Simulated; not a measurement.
In doubt: one-shot GW on d or f shells is unsure, so the values of those runs are not to be relied on.

Planning a GW calculation on Cu2O (Cuprite).

The database entry behind the starting cell differs from later determinations by our own check (0.1 to 0.3 % short, probably kX units), so it need not match the best structure at ambient conditions.

```yaml
crystal:
  lattice:
    - [4.26000, 0.00000, 0.00000]
    - [0.00000, 4.26000, 0.00000]
    - [0.00000, 0.00000, 4.26000]
  atoms:
    - { symbol: Cu, position: [0.25000, 0.25000, 0.25000] }
    - { symbol: Cu, position: [0.25000, 0.75000, 0.75000] }
    - { symbol: Cu, position: [0.75000, 0.75000, 0.25000] }
    - { symbol: Cu, position: [0.75000, 0.25000, 0.75000] }
    - { symbol: O, position: [0.00000, 0.00000, 0.00000] }
    - { symbol: O, position: [0.50000, 0.50000, 0.50000] }
```

The cell and positions come from the Crystallography Open Database and are kept as given unless a step says otherwise.

Runs so far (start PBE, hard PAW files, 4×4×4 mesh). Times are wall times on 1 × NVIDIA H100 80GB HBM3 (shared by 3 runs) with 4 threads of AMD EPYC 7R13 (Zen 3), shared host, good to a factor of about two.

| bands summed | cutoff (eV) | gap on the mesh (eV) | time |
| --- | --- | --- | --- |
| 246 | 110 | 1.315 | 11 s |
| 503 | 190 | 1.339 | 22 s |
| 822 | 270 | 1.393 | 39 s |

Question: What should the next rung give, with 1344 bands and screening to 380 eV, and where is the limit?

The error falls about as one over the bands when the cutoff rises with them. A line through the two highest rungs given predicts 1.426 eV; the run gave 1.409 eV, a miss of 0.018 eV, so the law fails here: the steps don't follow it yet. The two highest rungs put the limit near 1.433 eV, the pair below near 1.479 eV; neither can be trusted until a further rung is run.

Gaps are over the mesh's points; an edge off the mesh would be missed. Limits: not at the basis limit; d shell near the gap, gap tends to lie low; coarse k mesh.

[Paths, hosts, dates, memory and timing lines, banners, echoed tables and standing remarks are left out of the program output.]

[Logs are printed without paths, hosts, clocks, repeated set-up lines and the standing remarks that a program may print on its own settings, such as how far it seeks lower states.]

[Runs of the session that timed out or met a known fault of the program may be left out.]

[Cells called generated may have been cut or substituted from an entry of the Crystallography Open Database or the Materials Project.]

[Hosts, paths, dates, database ids (printed as entryN), source tags and the programs' standing remarks are cut or masked in the printed files.]
